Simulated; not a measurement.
# Hf_i (6-fold void) in HfO2 (P2_1/c), charge +1

How does the lattice of HfO2 (P2_1/c) respond to Hf_i (6-fold void) at charge +1, and which states lie at the filling edge? The model is a cell of 96 host atoms with 1 Hf put in.

Main program and level: unnamed code; plane-wave PAW DFT, r2SCAN; relaxation and single points of a defect supercell at fixed charge in a uniform background.

### Step 1. The structure

The cell holds 97 atoms: 33 Hf and 64 O. Cell: a = 10.229 Å, b = 10.363 Å, c = 10.593 Å, α = 90.0°, β = 99.5°, γ = 90.0°. It derives from HfO2 (space group P2_1/c). Nearest the centre at fractional (0.460, 0.238, 0.001): Hf97 at 0.00 Å, O57 at 1.99 Å, Hf3 at 1.99 Å, O10 at 2.02 Å, O72 at 2.02 Å, O23 at 2.09 Å, O7 at 2.22 Å, Hf61 at 2.59 Å. The cell carries charge +1.

The host's dielectric constants go in as inputs: principal values (4.69, 5.07, 5.10) for the electrons alone, principal values (14.94, 18.84, 20.97) with the ions, from a response run on this crystal (DFPT, PBEsol) at that run's own cell.

The cell's shortest repeat is 10.2 Å.

The run is spin-polarised, with the moment locked to 1 μB.

### Step 2. Relaxation, r2SCAN

Each atom starts 0.05 Å or so off its site in a random direction. Forces are taken at one point at (¼, ¼, ¼). The cell holds 1 electron fewer than the neutral one, with a uniform background that keeps it neutral on the whole. The electron count is odd, so at least one spin is unpaired; this run locks the moment at 1 μB.

Contents of qp1_M1.relax/input.yaml:

```yaml
crystal:
  lattice:
    - [5.1147261, 0.0, 0.00439019]
    - [0.0, 5.18131446, 0.0]
    - [-0.87521973, 0.0, 5.22383692]
  atoms:
    - { symbol: Hf, position: [0.27617736, 0.45817268, 0.70826145] }
    - { symbol: Hf, position: [0.72382264, 0.95817268, 0.79173855] }
    - { symbol: Hf, position: [0.72382264, 0.54182732, 0.29173855] }
    - { symbol: Hf, position: [0.27617736, 0.04182732, 0.20826145] }
    - { symbol: O, position: [0.44799702, 0.74237159, 0.97842199] }
    - { symbol: O, position: [0.55200298, 0.24237159, 0.52157801] }
    - { symbol: O, position: [0.55200298, 0.25762841, 0.02157801] }
    - { symbol: O, position: [0.44799702, 0.75762841, 0.47842199] }
    - { symbol: O, position: [0.06994267, 0.3334755, 0.34426316] }
    - { symbol: O, position: [0.93005733, 0.8334755, 0.15573684] }
    - { symbol: O, position: [0.93005733, 0.6665245, 0.65573684] }
    - { symbol: O, position: [0.06994267, 0.1665245, 0.84426316] }
  supercell: [2, 2, 2]
  defects:
    - { interstitial: { symbol: Hf, position: [0.460359, 0.238119, 0.001468] } }
total_charge: 1
basis:
  ecutwfc: 500
  xc_grid: 2
hamiltonian:
  xc: r2scan
  pseudopotentials: { kind: paw, paw: { folder: soft_1 } }
kpoints:
  mp_grid: { grid: [1, 1, 1], shift: [0.25, 0.25, 0.25] }
magnetization:
  spin_polarized: true
  initial_magnetization: 1
  spin_locking: { lock_magnetization: hard }
scf:
  occupations: { method: fixed }
  max_iter: 80
output:
  forces: true
  charged_corrections:
    epsilon: [[5.04, 0.0, 0.14], [0.0, 5.07, 0.0], [0.14, 0.0, 4.75]]
    static_epsilon: [[20.65, 0.0, 1.35], [0.0, 18.84, 0.0], [1.35, 0.0, 15.26]]
relax:
  f_tol: 0.02
  max_steps: 80
  random_displacement: { amplitude: 0.05, seed: 6161 }
checkpoint:
  write: "../qp1_M1.relax.run"
  compress: false
  write_wavefunctions: true
  write_every: 100000
```

Run with:

```
> dft run input.yaml --threads 5 --pin off --max-ram 37683MiB --backend cuda --events-out ev --progress --plain --runs-dir out
```

Numbers of over 12 decimals in the logs are rounded to 6 here.

The log of the run:

```text
[... repeated set-up lines and file paths are left out, and long positions are rounded to six places ...]
Warning: This run holds its total moment fixed (magnetization.spin_locking.lock_magnetization: hard) and mixes its density by anderson or broyden (scf.mixing.algorithm, typed or taken by auto). [...]
Engine: dft, x86_64-unknown-linux-gnu
Pseudopotentials: kind: paw
Pseudopotential: Hf, paw, valence charge 26, recommended cutoff 500 eV (meta_gga), soft_1/Hf.paw
Pseudopotential: O, paw, valence charge 6, recommended cutoff 500 eV (meta_gga), soft_1/O.paw
Functional definition: r2SCAN
  parameter k0 = 0.174
  parameter k1 = 0.065
  parameter a1 = 4.9479
  exchange = r2scan_x(k0 = k0, k1 = k1, a1 = a1)
  correlation = r2scan_c
device memory: the entry about to start is reckoned to put 11.6 GiB on a device that reports 78.6 GiB free
GPU FFT provider: cuFFT
GPU libraries: cuBLAS 13.8.2, cuFFT 12.4.0, cuSOLVER 12.3.4
Crystal: 97 atoms, lattice volume = 1107.655 Å³
Basis set: ecut = 500 eV, 28081 PW (Γ), exchange–correlation on 150×160×160 points (8 copies of the dense FFT grid, shifted against one another)
Bands: 746, of which v1, the nominal top of the filled ones, is band 621 counted from 1 (620 counted from 0)
Symmetry: 1 space group operations
k-points: 1
Non-local potential: Hf, projectors of the file, l = 0: 3, l = 1: 2, l = 2: 2, l = 3: 3
Non-local potential: O, projectors of the file, l = 0: 2, l = 1: 2, l = 2: 1
PAW form: soft (Blöchl's): semilocal exchange-correlation on the pseudo side does not see the compensation charge
PAW frozen core: Hf, regenerated for the run's functional (the file was generated under x = pbe(κ = 0.804, μ = 0.219515), c = pbe(β = 0.066725))
PAW frozen core: O, regenerated for the run's functional (the file was generated under x = pbe(κ = 0.804, μ = 0.219515), c = pbe(β = 0.066725))
PAW one-centre angular grid: Hf, 974 points (default); XC on 224 Gauss nodes
PAW one-centre angular grid: O, 302 points (default); XC on 160 Gauss nodes
Initial density: superposition of atomic densities (chi_scale 0.1, normalization cell, long waves kept (reshape's long-wave potential 0.63 eV rms))
Starting moments: Σ|m| = 1 μB on 97 of 97 sites
Initial wavefunctions: pseudopotential atomic-orbital guess
GPU buffer pool allocated for 480000 grid points (all kernels)
GPU transforms: local potential: pruned to the plane-wave sphere, on 75×75×80; band sums: pruned to the plane-wave sphere, on 75×80×80
Functional: x = r2scan, c = r2scan; τ floored in thin density (d = 2e-4 eV/Å³)
SCF iter   1: F=—  HF=-555837.459550 eV  |F-HF|=—  |Δ(HF+E_count)|=         —  Δρ=5.92e-2 (↑5.79e-2 ↓5.92e-2)  dr2=3.54e2  dr2_τ=3.22e0  dr2_m=1.07e-1  M=1.000 μB ∫|m|=1.077 μB  β_m=1.20  ethr=3.10e-3  ⟨swp⟩=4.0  Hψ=6400  notcnv=0  defer=246
preconditioner: auto → Resta (q_TF=auto, 2.780 Å⁻¹)  ε∞=4.6  [insulator: Δε(μ)=0.047 eV  Ē_g=20.016 eV  n_scr=414 (ndim 8)  ℏωp=38.1 eV  f_vac=0.010  ε∞_Penn≈4.6]
spin=Collinear: Resta preconditioning applied to the charge; magnetization (m = ρ↑ − ρ↓) channel mixes plain (no charge-response kernel on spin).
SCF iter   2: F=—  HF=-555807.050398 eV  |F-HF|=—  |Δ(HF+E_count)|=    3.04e1  Δρ=3.35e-2 (↑3.34e-2 ↓3.35e-2)  dr2=4.36e1  dr2_τ=1.97e0  dr2_m=2.13e-1  M=1.000 μB ∫|m|=1.301 μB  β_m=1.20  ethr=3.10e-3  ⟨swp⟩=4.5  Hψ=3257  notcnv=0  defer=245  κ⁻¹=1.0e0(r=1)
SCF iter   3: F=—  HF=-555805.628240 eV  |F-HF|=—  |Δ(HF+E_count)|=    1.42e0  Δρ=2.35e-2 (↑2.34e-2 ↓2.35e-2)  dr2=2.28e1  dr2_τ=2.84e-1  dr2_m=3.71e-3  M=1.000 μB ∫|m|=1.192 μB  β_m=1.20  ethr=3.10e-3  ⟨swp⟩=2.0  Hψ=2510  notcnv=0  defer=246  κ⁻¹=2.1e-2(r=2)
SCF iter   4: F=—  HF=-555803.330432 eV  |F-HF|=—  |Δ(HF+E_count)|=    2.30e0  Δρ=9.63e-3 (↑9.63e-3 ↓9.53e-3)  dr2=3.84e0  dr2_τ=5.65e-2  dr2_m=7.48e-3  M=1.000 μB ∫|m|=1.129 μB  β_m=1.20  ethr=1.84e-3  ⟨swp⟩=3.0  Hψ=2842  notcnv=0  defer=245  κ⁻¹=5.3e-3(r=3)
SCF iter   5: F=—  HF=-555803.182345 eV  |F-HF|=—  |Δ(HF+E_count)|=   1.48e-1  Δρ=5.21e-3 (↑5.14e-3 ↓5.21e-3)  dr2=1.04e0  dr2_τ=1.32e-2  dr2_m=1.41e-3  M=1.000 μB ∫|m|=1.105 μB  β_m=1.20  ethr=3.09e-4  ⟨swp⟩=4.0  Hψ=2502  notcnv=0  defer=247  κ⁻¹=1.3e-3(r=4)
SCF iter   6: F=—  HF=-555803.352135 eV  |F-HF|=—  |Δ(HF+E_count)|=   1.70e-1  Δρ=2.85e-3 (↑2.77e-3 ↓2.85e-3)  dr2=2.65e-1  dr2_τ=3.98e-3  dr2_m=1.91e-3  M=1.000 μB ∫|m|=1.104 μB  β_m=1.20  ethr=8.41e-5  ⟨swp⟩=3.5  Hψ=2906  notcnv=0  defer=247  κ⁻¹=1.5e-4(r=5)
SCF iter   7: F=—  HF=-555803.402254 eV  |F-HF|=—  |Δ(HF+E_count)|=   5.01e-2  Δρ=1.68e-3 (↑1.68e-3 ↓1.64e-3)  dr2=9.28e-2  dr2_τ=1.36e-3  dr2_m=6.43e-4  M=1.000 μB ∫|m|=1.101 μB  β_m=1.20  ethr=2.13e-5  ⟨swp⟩=3.5  Hψ=2500  notcnv=0  defer=247  κ⁻¹=8.5e-5(r=6)
SCF iter   8: F=—  HF=-555803.406929 eV  |F-HF|=—  |Δ(HF+E_count)|=   4.68e-3  Δρ=5.45e-4 (↑5.11e-4 ↓5.45e-4)  dr2=1.57e-2  dr2_τ=1.83e-4  dr2_m=1.52e-4  M=1.000 μB ∫|m|=1.103 μB  β_m=1.20  ethr=7.48e-6  ⟨swp⟩=4.5  Hψ=2502  notcnv=0  defer=247  κ⁻¹=2.3e-5(r=7)
SCF iter   9: F=—  HF=-555803.403937 eV  |F-HF|=—  |Δ(HF+E_count)|=   2.99e-3  Δρ=3.30e-4 (↑3.12e-4 ↓3.30e-4)  dr2=3.67e-3  dr2_τ=8.11e-5  dr2_m=1.76e-5  M=1.000 μB ∫|m|=1.101 μB  β_m=1.20  ethr=1.26e-6  ⟨swp⟩=3.0  Hψ=3705  notcnv=0  defer=247  κ⁻¹=3.2e-6(r=8)
SCF iter  10: F=—  HF=-555803.404430 eV  |F-HF|=—  |Δ(HF+E_count)|=   4.93e-4  Δρ=2.09e-4 (↑2.09e-4 ↓2.07e-4)  dr2=1.20e-3  dr2_τ=2.51e-5  dr2_m=3.71e-6  M=1.000 μB ∫|m|=1.100 μB  β_m=1.20  ethr=2.96e-7  ⟨swp⟩=2.5  Hψ=2738  notcnv=0  defer=247  κ⁻¹=1.5e-5(r=8)
SCF iter  11: F=—  HF=-555803.405674 eV  |F-HF|=—  |Δ(HF+E_count)|=   1.24e-3  Δρ=1.06e-4 (↑1.05e-4 ↓1.06e-4)  dr2=3.03e-4  dr2_τ=5.28e-6  dr2_m=2.40e-6  M=1.000 μB ∫|m|=1.099 μB  β_m=1.20  ethr=9.64e-8  ⟨swp⟩=3.0  Hψ=3679  notcnv=0  defer=247  κ⁻¹=4.3e-6(r=8)
SCF iter  12: F=—  HF=-555803.405745 eV  |F-HF|=—  |Δ(HF+E_count)|=   7.08e-5  Δρ=5.30e-5 (↑5.30e-5 ↓5.23e-5)  dr2=8.80e-5  dr2_τ=1.11e-6  dr2_m=6.14e-7  M=1.000 μB ∫|m|=1.099 μB  β_m=1.20  ethr=2.45e-8  ⟨swp⟩=3.0  Hψ=2695  notcnv=0  defer=247  κ⁻¹=1.2e-5(r=8)
SCF iter  13: F=—  HF=-555803.405745 eV  |F-HF|=—  |Δ(HF+E_count)|=   3.13e-7  Δρ=1.92e-5 (↑1.92e-5 ↓1.85e-5)  dr2=1.13e-5  dr2_τ=2.02e-7  dr2_m=4.41e-7  M=1.000 μB ∫|m|=1.099 μB  β_m=1.20  ethr=7.09e-9  ⟨swp⟩=3.0  Hψ=3112  notcnv=0  defer=247  κ⁻¹=1.5e-5(r=8)
SCF iter  14: F=-555803.405758 eV  HF=-555803.405751 eV  |F-HF|=6.53e-6  |Δ(HF+E_count)|=   5.89e-6  Δρ=1.11e-5 (↑1.11e-5 ↓1.11e-5)  dr2=3.37e-6  dr2_τ=7.02e-8  dr2_m=7.04e-8  M=1.000 μB ∫|m|=1.099 μB  ethr=8.06e-10  ⟨swp⟩=6.0  Hψ=7641  notcnv=0
SCF 1 converged in 14 iterations: F = -555803.405758 eV  dr2 = 3.37e-6
[...]
SCF iter   1: F=—  HF=-555814.299931 eV  |F-HF|=—  |Δ(HF+E_count)|=         —  Δρ=6.64e-5 (↑6.64e-5 ↓6.47e-5)  dr2=1.45e-4  dr2_τ=2.44e-4  dr2_m=7.75e-7  M=1.000 μB ∫|m|=1.122 μB  β_m=1.20  ethr=1.43e-7  ⟨swp⟩=4.0  Hψ=3415  notcnv=0  defer=247
SCF iter   2: F=—  HF=-555814.307446 eV  |F-HF|=—  |Δ(HF+E_count)|=   7.52e-3  Δρ=4.42e-5 (↑4.42e-5 ↓4.41e-5)  dr2=5.89e-5  dr2_τ=7.70e-7  dr2_m=9.18e-9  M=1.000 μB ∫|m|=1.122 μB  β_m=1.20  ethr=1.17e-8  ⟨swp⟩=2.0  Hψ=2841  notcnv=0  defer=240  κ⁻¹=1.0e0(r=1)
SCF iter   3: F=—  HF=-555814.307436 eV  |F-HF|=—  |Δ(HF+E_count)|=   9.99e-6  Δρ=2.22e-5 (↑2.21e-5 ↓2.22e-5)  dr2=1.19e-5  dr2_τ=1.76e-7  dr2_m=1.03e-8  M=1.000 μB ∫|m|=1.122 μB  β_m=1.20  ethr=4.75e-9  ⟨swp⟩=2.0  Hψ=2429  notcnv=0  defer=240  κ⁻¹=7.2e-2(r=2)
SCF iter   4: F=—  HF=-555814.307436 eV  |F-HF|=—  |Δ(HF+E_count)|=   3.42e-7  Δρ=1.01e-5 (↑1.01e-5 ↓1.01e-5)  dr2=1.91e-6  dr2_τ=3.41e-8  dr2_m=2.34e-9  M=1.000 μB ∫|m|=1.122 μB  β_m=1.20  ethr=9.59e-10  ⟨swp⟩=2.5  Hψ=2433  notcnv=0  defer=240  κ⁻¹=1.4e-3(r=3)
SCF iter   5: F=—  HF=-555814.307436 eV  |F-HF|=—  |Δ(HF+E_count)|=   5.40e-7  Δρ=4.74e-6 (↑4.74e-6 ↓4.73e-6)  dr2=5.00e-7  dr2_τ=8.51e-9  dr2_m=1.42e-9  M=1.000 μB ∫|m|=1.122 μB  β_m=1.20  ethr=1.54e-10  ⟨swp⟩=2.0  Hψ=2429  notcnv=0  defer=240  κ⁻¹=3.9e-4(r=4)
SCF iter   6: F=-555814.307436 eV  HF=-555814.307436 eV  |F-HF|=9.78e-9  |Δ(HF+E_count)|=   7.43e-8  Δρ=1.48e-6 (↑1.47e-6 ↓1.48e-6)  dr2=8.01e-8  dr2_τ=1.00e-9  dr2_m=3.68e-10  M=1.000 μB ∫|m|=1.122 μB  ethr=8.06e-12  ⟨swp⟩=3.0  Hψ=5824  notcnv=0
SCF 14 converged in 6 iterations: F = -555814.307436 eV  dr2 = 8.01e-8
relax step  14: F+E_penalty+E_count = -555814.30743644 eV  Δ(F+E_penalty+E_count) = -3.152e-5 eV  max|allowed force component| = 1.233e-2 eV/Å  Δτ_max = 0.0014 Å  (6 SCF iters, accepted)
NSCF: frozen V_eff on 1 k-points
the band table was solved once a step of the walk had ended and its energy, with any forces and stress, was formed, with the checks that follow a solve (6186 applications of the Hamiltonian). They found nothing against the state; [...]
iter 1 solved again at ethr=6.47e-12 eV; its pass at ethr=3.10e-3 eV (dr2=8.03e-8 eV) is discarded
SCF iter   1: F=—  HF=-555814.307436 eV  |F-HF|=—  |Δ(HF+E_count)|=         —  Δρ=1.48e-6 (↑1.47e-6 ↓1.48e-6)  dr2=8.01e-8  dr2_τ=1.00e-9  dr2_m=3.68e-10  M=1.000 μB ∫|m|=1.122 μB  β_m=1.20  ethr=6.47e-12  ⟨swp⟩=2.0  Hψ=5379  notcnv=0
SCF iter   2: F=-555814.307436 eV  HF=-555814.307436 eV  |F-HF|=1.86e-9  |Δ(HF+E_count)|=   2.44e-9  Δρ=1.02e-6 (↑1.02e-6 ↓1.01e-6)  dr2=4.26e-8  dr2_τ=4.97e-10  dr2_m=2.71e-11  M=1.000 μB ∫|m|=1.122 μB  ethr=6.46e-12  ⟨swp⟩=3.0  Hψ=3980  notcnv=0
SCF 15 converged in 2 iterations: F = -555814.307436 eV  dr2 = 4.26e-8
NSCF: frozen V_eff on 1 k-points
the band table was solved once a step of the walk had ended and its energy, with any forces and stress, was formed, with the checks that follow a solve (4539 applications of the Hamiltonian). They found nothing against the state; [...]
SCF converged after 2 iterations
Stability not checked: this state was not tested for a lower state beside it, because the mixer in use, unlike msr1, does not test its closes by its own steps (another_mixer; see scf.mixing.algorithm and scf.lower_state_search)
Magnetization: 1.0000 μB (621.0000 up, 620.0000 down)
Absolute magnetization: 1.1314 μB (∫|ρ↑−ρ↓|, with the PAW one-centre terms)
Spin contamination: 0.0095 ħ² per cell (⟨S²⟩ above its minimum at these occupations)
Per-site moments (μB) at R_I (Å): [(0.000721104, 0.830881), (4.611839218346555e-5, 0.844293), (0.022086, 0.842019), [... 94 left out ...]
Free energy (F): -555814.307436 eV
Harris-Foulkes:  -555814.307436 eV  (|F-HF|=1.86e-9)
Internal energy: -555814.307436 eV  (E = F + TS)
E sigma→0 (E₀):  -555814.307436 eV
Fermi energy:    16.493624 (↑ 16.493624, ↓ 16.469818) eV
--- Per-component energies (eV) ---
  E_band       = -1802.374039
  E_kinetic    = 24296.584889
  E_local      = -242352.803954  (includes V_loc(G=0)·N_el)
  E_nonlocal   = 5327.518760
  E_hartree    = 115510.856988
  E_xc         = -12885.025497
  E_vxc        = -15828.653737  (∫ρ·V_xc dr)
  E_paw        = -265427.841972  (= ΣΔE_a)
  E_vpaw       = -5140.519050  (= ΣTr[D̂ρ^β])
  E_aug_tail   = 0.020220  (compensation charges beyond the density's cutoff)
  E_vtau       = 873.764980  (kinetic-family band-sum trace: ∫τ·v_τ [+ j·A + Jᵃ·Aᵃ] dr)
  E_ewald      = -180292.183924
  E_core_change = 8.567054  (= ΣΔE_core)
  E_smearing   = -0.000000  (= −TS)
  E_closure    = 0.000000  (closes the sum)
  E_deformation_potential = 22.704868  (in the stress; not in F)
  Σ components = -555814.307436   (vs F -555814.307436, Δ=0.00e0)
--- Forces (eV/Å), atoms counted from 1 ---
  atom   1  Hf     0.00056179     0.00075619     0.00460171
  atom   2  Hf    -0.00004812     0.00080474     0.00368451
  atom   3  Hf     0.00451423     0.00254277    -0.00324820
  [... 3 atoms left out ...]
  atom   7  O     -0.00271216    -0.00231153     0.00523542
  [... 2 atoms left out ...]
  atom  10  O      0.00066463     0.00241040     0.00309550
  [... 3 atoms left out ...]
  atom  14  Hf    -0.00032035    -0.00147356    -0.00478457
  [... 2 atoms left out ...]
  atom  17  O     -0.00133329     0.00097542     0.00257241
  [... 5 atoms left out ...]
  atom  23  O      0.00064307    -0.00028047     0.00025665
  [... 33 atoms left out ...]
  atom  57  O      0.00183949    -0.00371440     0.00062126
  [... 3 atoms left out ...]
  atom  61  Hf    -0.00240158     0.00356018    -0.00166518
  [... 10 atoms left out ...]
  atom  72  O     -0.00001032     0.00176159     0.00345706
  [... 24 atoms left out ...]
  atom  97  Hf     0.00023336    -0.01228297    -0.00269949
  max |Σ_I F_I| component: 9.11e-4 eV/Å
--- Charged-cell corrections in eV (Makov–Payne, q = +1.000 e, ε = [[20.650, 0.000, 1.350], [0.000, 18.840, 0.000], [1.350, 0.000, 15.260]]) ---
  F (periodic)     = -555814.307436  (uncorrected; the corrections below are reported, never added to it)
  E_corr1          = +0.108513  (monopole, q²α_M/2ε̄L, of the cell on which ε is isotropic)
  F Makov-Payne    = -555814.198923  (F + E_corr1; no measured alignment; for a localised charge, not one spread in a band: unchecked)
  no potential alignment in this run, which stands beside a crystal: run the host's input off dft write-host-input, and read the two finished runs by dft place-levels (neither reads a slab, a wire or a sheet, whose cell leaves a vacuum)
--- Band table (eV) ---
  k-point 0 ↑: bands = ["-49.0491", "-49.0181", "-49.0132", "-48.9819", [... 738 left out ...] "22.3609", "22.4121", "22.4749", "22.5200"]
  k-point 0 ↓: bands = ["-49.0477", "-49.0179", "-49.0133", "-48.9750", [... 738 left out ...] "22.3794", "22.4278", "22.5007", "22.5408"]
--- Relaxed structure (14 steps of the walk, 13 accepted, 0 SCFs on fresh bases) ---
  F+E_penalty+E_count = -555814.30743644 eV   max|allowed force component| = 1.233e-2 eV/Å
  atoms:
    - { symbol: Hf, position: [0.130700, 0.230040, 0.362668] }
    - { symbol: Hf, position: [0.359244, 0.484570, 0.401759] }
    - { symbol: Hf, position: [0.346018, 0.270741, 0.175958] }
    [... 3 atoms left out ...]
    - { symbol: O, position: [0.279010, 0.116830, 0.022545] }
    [... 2 atoms left out ...]
    - { symbol: O, position: [0.469043, 0.410488, 0.074113] }
    [... 3 atoms left out ...]
    - { symbol: Hf, position: [0.359940, 0.493467, 0.894416] }
    [... 2 atoms left out ...]
    - { symbol: O, position: [0.236822, 0.361228, 0.994594] }
    [... 5 atoms left out ...]
    - { symbol: O, position: [0.477568, 0.355605, 0.819054] }
    [... 33 atoms left out ...]
    - { symbol: O, position: [0.524403, 0.167262, 0.164134] }
    [... 3 atoms left out ...]
    - { symbol: Hf, position: [0.651510, 0.231285, 0.845062] }
    [... 10 atoms left out ...]
    - { symbol: O, position: [0.541969, 0.066990, 0.913016] }
    [... 24 atoms left out ...]
    - { symbol: Hf, position: [0.437032, 0.232681, -0.033416] }
```

It took 42 s on 1 × NVIDIA H100 80GB HBM3 with 5 threads of AMD EPYC 7R13 (Zen 3), shared host; peak memory 4.3 GiB; 82 s of CPU time.

The steps of the relaxation:

```
step  energy less that of the first step (eV)  largest force component (eV/Å)
   1                                   0.0000                         21.2887
   2                                  -7.1076                          7.8599
   3                                 -10.2420                          0.8840
   4                                 -10.6316                          0.7700
   5                                 -10.5912                          1.1844
   6                                 -10.7879                          0.2460
   7                                 -10.8453                          0.4303
   8                                 -10.8475                          0.5242
   9                                 -10.8805                          0.1889
  10                                 -10.8941                          0.1728
  11                                 -10.8991                          0.1159
  12                                 -10.9015                          0.0312
  13                                 -10.9016                          0.0230
  14                                 -10.9017                          0.0123
```

Relaxation step 5 was tried and not accepted.

The atoms that moved most (Å, from the sites as typed, ahead of the random displacement, the mean shift of all atoms taken out):

```
atom      dx      dy      dz  length
 O18   0.220   0.197   0.300   0.421
Hf97  -0.174  -0.058  -0.367   0.411
 Hf3  -0.212  -0.003   0.311   0.377
 O23   0.147   0.230  -0.095   0.289
 O72   0.091  -0.170  -0.098   0.216
  O8  -0.143   0.090   0.125   0.210
Hf61   0.157   0.022  -0.097   0.186
  O7   0.014  -0.125   0.120   0.174
```

The largest force component ends at 0.0123 eV/Å, within the tolerance of 0.02 eV/Å. The energy fell by 10.90 eV, counted from the randomly displaced start.

Neighbours of Hf97 at the end:

```
atom  distance (Å)
 O23         2.110
 O72         2.150
 O10         2.163
  O7         2.173
 O57         2.241
 O18         2.341
 O17         2.501
 Hf3         2.573
```

(Continued in part 2 of 2.)

[Logs are printed without paths, hosts, clocks, repeated set-up lines and the standing remarks that a program may print on its own settings, such as how far it seeks lower states.]

[Hosts, paths, dates, database ids (printed as entryN), source tags and the programs' standing remarks are cut or masked in the printed files.]

[A defect's name tells the site on which it was built; relaxed atoms can leave that site.]

[For some hosts the program warned that the k-mesh of the response run may be too coarse for force constants and the static dielectric constant; such warnings are not shown here.]
